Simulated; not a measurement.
# Formation energy and levels of the self-interstitial Ga_i (8-fold void) in ZnGa2S4 (P-42m)

Charge states of Ga_i (8-fold void) in ZnGa2S4 (P-42m), set against the band edges. Model: a cell of 56 host atoms with 1 Ga put in.

Program: an electronic-structure code. Level of theory: place-levels on PBEsol runs: charge-transition levels and formation energies with image-charge correction and potential alignment at the atomic sites. Results are calculated unless marked as measured.

**1. The starting structure**

The cell holds 57 atoms: 8 Zn, 17 Ga and 32 S. Its edges and angles: a = 10.316 Å, b = 10.316 Å, c = 10.649 Å, α = 90.0°, β = 90.0°, γ = 90.0°. It derives from ZnGa2S4 (space group P-42m). Nearest the centre at fractional (0.000, 1.000, 0.250): Ga57 at 0.00 Å, S20 at 2.38 Å, S5 at 2.38 Å, S35 at 2.38 Å, S46 at 2.38 Å, Ga16 at 2.58 Å, Ga31 at 2.58 Å, Ga3 at 2.58 Å.

Structure file:

```xyz
57
Lattice="10.3158 0.0000 0.0000 0.0000 10.3158 0.0000 0.0000 0.0000 10.6494" Properties=species:S:1:pos:R:3 pbc="T T T"
Zn    0.0000    0.0000    0.0000
Ga    0.0000    2.5790    2.6623
Ga    2.5790    0.0000    2.6623
S     3.7887    3.7887    1.2783
S     1.3692    1.3692    1.2783
S     1.3692    3.7887    4.0464
S     3.7887    1.3692    4.0464
Zn    0.0000    0.0000    5.3247
Ga    0.0000    2.5790    7.9870
Ga    2.5790    0.0000    7.9870
S     3.7887    3.7887    6.6030
S     1.3692    1.3692    6.6030
S     1.3692    3.7887    9.3710
S     3.7887    1.3692    9.3710
Zn    0.0000    5.1579    0.0000
Ga    0.0000    7.7369    2.6623
Ga    2.5790    5.1579    2.6623
S     3.7887    8.9466    1.2783
S     1.3692    6.5271    1.2783
S     1.3692    8.9466    4.0464
S     3.7887    6.5271    4.0464
Zn    0.0000    5.1579    5.3247
Ga    0.0000    7.7369    7.9870
Ga    2.5790    5.1579    7.9870
S     3.7887    8.9466    6.6030
S     1.3692    6.5271    6.6030
S     1.3692    8.9466    9.3710
S     3.7887    6.5271    9.3710
Zn    5.1579    0.0000    0.0000
Ga    5.1579    2.5790    2.6623
Ga    7.7369    0.0000    2.6623
S     8.9466    3.7887    1.2783
S     6.5271    1.3692    1.2783
S     6.5271    3.7887    4.0464
S     8.9466    1.3692    4.0464
Zn    5.1579    0.0000    5.3247
Ga    5.1579    2.5790    7.9870
Ga    7.7369    0.0000    7.9870
S     8.9466    3.7887    6.6030
S     6.5271    1.3692    6.6030
S     6.5271    3.7887    9.3710
S     8.9466    1.3692    9.3710
Zn    5.1579    5.1579    0.0000
Ga    5.1579    7.7369    2.6623
Ga    7.7369    5.1579    2.6623
S     8.9466    8.9466    1.2783
S     6.5271    6.5271    1.2783
S     6.5271    8.9466    4.0464
S     8.9466    6.5271    4.0464
Zn    5.1579    5.1579    5.3247
Ga    5.1579    7.7369    7.9870
Ga    7.7369    5.1579    7.9870
S     8.9466    8.9466    6.6030
S     6.5271    6.5271    6.6030
S     6.5271    8.9466    9.3710
S     8.9466    6.5271    9.3710
Ga    0.0000   10.3158    2.6623
```

Screening for the image-charge correction: ε∞ = (6.37, 6.37, 6.30), ε0 = (9.81, 9.81, 9.20), computed on the host (DFPT, PBEsol).

The cell's shortest repeat is 10.3 Å.

**2. The runs of each charge state**

Levels follow from differences of total energies between charge states, each relaxed by itself.

Each atom starts 0.05 Å or so off its site in a random direction: a symmetric start keeps its symmetry, and would miss off-centre moves and Jahn–Teller distortions. Forces are taken at one point at (¼, ¼, ¼). The cell holds 1 electron fewer than the neutral one, with a uniform background that keeps it neutral on the whole.

One of the inputs; charge, spin and start change from state to state.

qp1.relax/input.yaml

```yaml
crystal:
  lattice:
    - [5.15790127, 0.0, 0.0]
    - [0.0, 5.15790127, 0.0]
    - [0.0, 0.0, 5.32468089]
  atoms:
    - { symbol: Zn, position: [0.0, 0.0, 0.0] }
    - { symbol: Ga, position: [0.0, 0.5, 0.5] }
    - { symbol: Ga, position: [0.5, 0.0, 0.5] }
    - { symbol: S, position: [0.73454701, 0.73454701, 0.24007607] }
    - { symbol: S, position: [0.26545299, 0.26545299, 0.24007607] }
    - { symbol: S, position: [0.26545299, 0.73454701, 0.75992393] }
    - { symbol: S, position: [0.73454701, 0.26545299, 0.75992393] }
  supercell: [2, 2, 2]
  defects: [{ interstitial: { symbol: Ga, position: [0.0, 1.0, 0.25] } }]
total_charge: 1
basis:
  ecutwfc: 420
  xc_grid: 2
hamiltonian:
  xc: pbesol
kpoints:
  mp_grid: { grid: [1, 1, 1], shift: [0.25, 0.25, 0.25] }
scf:
  occupations: { method: fixed }
  max_iter: 60
output:
  forces: true
  charged_corrections: { epsilon: [6.37, 6.37, 6.3], static_epsilon: [9.81, 9.81, 9.2] }
relax:
  f_tol: 0.02
  max_steps: 80
  random_displacement: { amplitude: 0.05, seed: 8792 }
checkpoint:
  write: "../qp1.relax.run"
  compress: false
  write_wavefunctions: true
  write_every: 100000
```

Launch:

```sh
> dft run input.yaml --threads 4 --pin off --max-ram 6594MiB --backend cpu --events-out ev --progress --plain --runs-dir out
```

The run of this state that the levels use, under PBEsol:

qp1.point/input.yaml

```yaml
crystal:
  checkpoint: "../qp1.relax.run"
  host: checkpoint
total_charge: 1
basis:
  ecutwfc: 420
  xc_grid: 2
hamiltonian:
  xc: pbesol
kpoints:
  mp_grid: { grid: [1, 1, 1], shift: [0.25, 0.25, 0.25] }
scf:
  occupations: { method: fixed }
  max_iter: 60
output:
  forces: true
  eigenvalues: true
  charged_corrections:
    epsilon: [6.37, 6.37, 6.3]
    static_epsilon: [9.81, 9.81, 9.2]
    defect_position: [0.0, 1.0, 0.25]
  eigenstates: { localisation: true }
  populations: true
  band_densities: [{ bands: [v1, v1] }, { bands: [c1, c1] }]
  write_density: true
  write_potential: true
  volumetric_format: npy
checkpoint:
  read: "../qp1.relax.run"
  write: "../qp1.point.run"
  compress: false
  write_wavefunctions: false
  write_every: 100000
```

Relaxations under PBEsol at one point at (¼, ¼, ¼); times on 4 threads of Intel Xeon Platinum 8488C (Sapphire Rapids), shared host:

| charge | moment (μB) | occupations | outcome | steps | largest displacement against the far atoms (Å) | time |
| --- | --- | --- | --- | --- | --- | --- |
| 0 | 1 | fixed | converged | 14 | 0.76 | 4 min |
| +1 | 0 | fixed | converged | 17 | 0.73 | 2.3 min |
| +2 | 1 | fixed | converged | 8 | 0.36 | 2.4 min |
| +3 | 0 | fixed | converged | 7 | 0.34 | 87 s |

Single points under PBEsol at one point at (¼, ¼, ¼); times on 4 threads of Intel Xeon Platinum 8488C (Sapphire Rapids), shared host:

| charge | moment (μB) | occupations | outcome | time |
| --- | --- | --- | --- | --- |
| 0 | 1 | fixed | converged | 26 s |
| +1 | 0 | fixed | converged | 13 s |
| +2 | 1 | fixed | converged | 29 s |
| +3 | 0 | fixed | converged | 12 s |

Distances (Å) from Ga57 to the nearest atoms after relaxation with PBEsol:

| charge | moment (μB) | 1. | 2. | 3. | 4. | 5. | 6. |
| --- | --- | --- | --- | --- | --- | --- | --- |
| 0 | 1 | Ga 2.45 | S 2.45 | S 2.45 | Ga 2.45 | S 2.46 | Zn 2.67 |
| +1 | 0 | S 2.30 | Ga 2.32 | S 2.39 | S 2.43 | Ga 2.76 | Zn 2.78 |
| +2 | 1 | S 2.27 | S 2.28 | S 2.28 | S 2.29 | Ga 2.90 | Ga 2.90 |
| +3 | 0 | S 2.28 | S 2.28 | S 2.28 | S 2.28 | Ga 2.90 | Ga 2.90 |

**3. Placing the levels, PBEsol**

A charged cell interacts with its images and the background, and its potential has another zero than the host's. place-levels removes the first by a point-charge model, screened by the static dielectric constant since the ions have relaxed around the charge, and the second by comparing potentials at atoms far from the defect.

The host is a run of the defect-free crystal in the same cutoffs, grids and k-points, so that basis and sampling errors cancel in part in the differences. The host is run in a cell of 7 atoms on a matching mesh. Its band edges are searched through the zone by a band path, so the gap is smaller than, or equal to, that on the mesh. Chemical potentials are energies per atom of Ga (alpha-Ga (Cmce)), run with the same functional and cutoff.

levels.point.yaml

```yaml
host:
  run: host.point.run
states: [q0_M1.point.run, qp1.point.run, qp2_M1.point.run, qp3.point.run]
geometry_from:
  q0_M1.point.run: q0_M1.relax.run
  qp1.point.run: qp1.relax.run
  qp2_M1.point.run: qp2_M1.relax.run
  qp3.point.run: qp3.relax.run
  host.point.run: host.relax.run
chemical_potentials:
  Ga:
    energy: -3743.200989
    dataset: "<sha256 of the dataset>"
```

Launch:

```sh
> dft place-levels levels.point.yaml -- --threads 4 --pin off --max-ram 6594MiB
```

Numbers of over 12 decimals in the logs are rounded to 6 here.

Output:

```text
[... repeated set-up lines and file paths are left out, and long positions are rounded to six places ...]
(+3/+2) 1.268 eV above the valence edge, 0.750 eV under the conduction edge; not on the lower envelope
(+2/+1) 0.441 eV above the valence edge, 1.576 eV under the conduction edge; not on the lower envelope
(+1/0) 2.135 eV above the valence edge, in the conduction band
(+3/+1) 0.855 eV above the valence edge, 1.163 eV under the conduction edge: charges between them are lowest nowhere
formation energy of charge +3: -0.288 eV with the Fermi level at the valence edge
formation energy of charge +2: +0.980 eV with the Fermi level at the valence edge
formation energy of charge +1: +1.421 eV with the Fermi level at the valence edge
formation energy of charge 0: +3.556 eV with the Fermi level at the valence edge
  edges by pbesol, gap 2.017 eV; the host is sampled to repeats of 14.59 Å
  the defect's cells are sampled to repeats of 14.59 Å, like sampling
  charge +3: -118257.3837 eV with its correction of +2.368 eV, at epsilon [9.81, 9.81, 9.2], aligned at sites: +0.1781 eV, mean over 34 atomic sites at or beyond 5.16 Å from the defect at [0.0000, 1.0000, 0.2500], with -0.003280 for the charge's moments and [...]
  charge +2: -118250.4016 eV with its correction of +1.233 eV, at epsilon [9.81, 9.81, 9.2], aligned at sites: +0.2089 eV, mean over 34 atomic sites at or beyond 5.16 Å from the defect at [0.0000, 1.0000, 0.2500], with +0.000000 for the charge's moments and [...]
  charge +1: -118244.2458 eV with its correction of +0.408 eV, at epsilon [9.81, 9.81, 9.2], aligned at sites: +0.2044 eV, mean over 34 atomic sites at or beyond 5.16 Å from the defect at [0.0000, 1.0000, 0.2500], with +0.000000 for the charge's moments and [...]
  charge 0: +0.000 eV for its dipole among its images, +0.000 omitted
  of states[3] (qp3.point.run): how wide its charge is, is not read beside other atoms or cores, and a band state would take no correction. [...]
  of states[2] (qp2_M1.point.run): how wide its charge is, is not read beside other atoms or cores, and a band state would take no correction. [...]
  of states[1] (qp1.point.run): how wide its charge is, is not read beside other atoms or cores, and a band state would take no correction. [...]
  of states[0] (q0_M1.point.run): its displacements don't fall off away from the defect: farther atoms stand 0.052 Å off the host's places. [...]
```

Elapsed: 0.25 s, on 4 threads of Intel Xeon Platinum 8488C (Sapphire Rapids), shared host.

Levels between the charges placed, in eV above the valence top:

|  | gap (eV) | (+3/+2) | (+2/+1) | (+1/0) |
| --- | --- | --- | --- | --- |
| PBEsol | 2.02 | 1.27 | 0.44 | 2.14 |

Corrections by state:

| charge | moment (μB) | image terms and alignment (eV) | band filling (eV) | ε used | over the lowest of its charge, as the program ranks them, band filling apart (eV) |
| --- | --- | --- | --- | --- | --- |
| +3 | 0.0 | 2.368 | - | principal values (9.20, 9.81, 9.81) | 0.000 |
| +2 | 1.0 | 1.233 | - | principal values (9.20, 9.81, 9.81) | 0.000 |
| +1 | 0.0 | 0.408 | - | principal values (9.20, 9.81, 9.81) | 0.000 |
| 0 | 1.0 | 0.000 | - | - | 0.000 |

From the program's caveats on the states, each cut to its opening words:

- charge +3, +2 (1 μB), +1: how wide its charge is, is not read beside other atoms or cores, and a band state would take no correction
- charge +3: its alignment with the host at atomic sites is doubtful: the mean over the far sites moves by -0.0567 eV from their farther parts to their nearer, more than [...]
- charge +2 (1 μB): flagged: stability check not made
- charge +1: its displacements don't fall off away from the defect: farther atoms stand 0.068 Å off the host's places
- charge 0 (1 μB): its displacements don't fall off away from the defect: farther atoms stand 0.052 Å off the host's places

Chemical potentials of the elements' reference phases, run alike. Formation energies (elemental references), with the Fermi level at the valence top and at the conduction bottom (gap 2.02 eV):

| charge | at valence top (eV) | at conduction bottom (eV) | correction included (eV) |
| --- | --- | --- | --- |
| +3 | -0.29 | 5.76 | 2.37 |
| +2 | 0.98 | 5.01 | 1.23 |
| +1 | 1.42 | 3.44 | 0.41 |
| 0 | 3.56 | 3.56 | 0.00 |

(Fermi level (eV), lowest formation energy (eV)): (0.00, -0.29), (0.18, 0.26), (0.37, 0.81), (0.55, 1.36), (0.73, 1.91), (0.92, 2.34), (1.10, 2.52), (1.28, 2.71), (1.47, 2.89), (1.65, 3.07), (1.83, 3.26), (2.02, 3.44)

The lowest state changes at 0.85 eV (+3/+1) above the valence top. The step +3/+1 skips a computed charge state: negative-U behaviour.

**4. Summary of results**

```json
{
  "gap of the host": "2.02 eV (PBEsol)",
  "level (plus 3/plus 2)": "1.27 eV above the valence top, not a change between lowest states",
  "level (plus 2/plus 1)": "0.44 eV above the valence top, not a change between lowest states",
  "level (plus 1/0)": "2.14 eV above the valence top, past the conduction bottom",
  "level (plus 3/plus 1)": "0.85 eV above the valence top",
  "lowest of the charges placed, just above the valence top (0.02 eV)": "+3",
  "lowest of the charges placed, just below the conduction bottom (0.02 eV)": "+1",
  "lowest formation energy at mid-gap of the charges run, elemental references": "2.43 eV"
}
```

**Reading.** Of the charges placed (0, +1, +2 and +3), the lowest changes at 0.85 eV (+3/+1) above the valence top, in a gap of 2.02 eV. (+3/+1) lies nearer to a band edge than the share of the finite-size correction in it (0.98 eV), and that correction holds for a localised charge alone. (+3/+1) passes over charge +2, which lies 0.41 eV above the two there; a lower structure or spin state of it, if missed, would change that. (+1/0) lies 0.12 eV from a band edge, less than the doubt on such levels. Charges above +3 and below 0 were not placed, so these runs say nothing of levels that involve them. States placed: +3 at 0 μB; +2 at 1 μB; +1 at 0 μB; 0 at 1 μB. Other spin states or structures, where not listed, weren't placed. Corrections reach 2.4 eV, so the cell is small for these charges and their levels are rough. The program doubts the alignment of potentials for at least one state, a sign that the cell is small. What this leaves open: one k-point off the zone centre stands for the whole zone; PBEsol makes the gap too small and tends to spread out bound carriers.

[Logs are printed without paths, hosts, clocks, repeated set-up lines and the standing remarks that a program may print on its own settings, such as how far it seeks lower states.]

[Hosts, paths, dates, database ids (printed as entryN), source tags and the programs' standing remarks are cut or masked in the printed files.]

[Where a table of states has a column of steps, it counts the stored structures, which are thinned; the runs took as many ionic steps or more.]

[A defect's name tells the site on which it was built; relaxed atoms can leave that site.]

[For some hosts the program warned that the k-mesh of the response run may be too coarse for force constants and the static dielectric constant; such warnings are not shown here.]
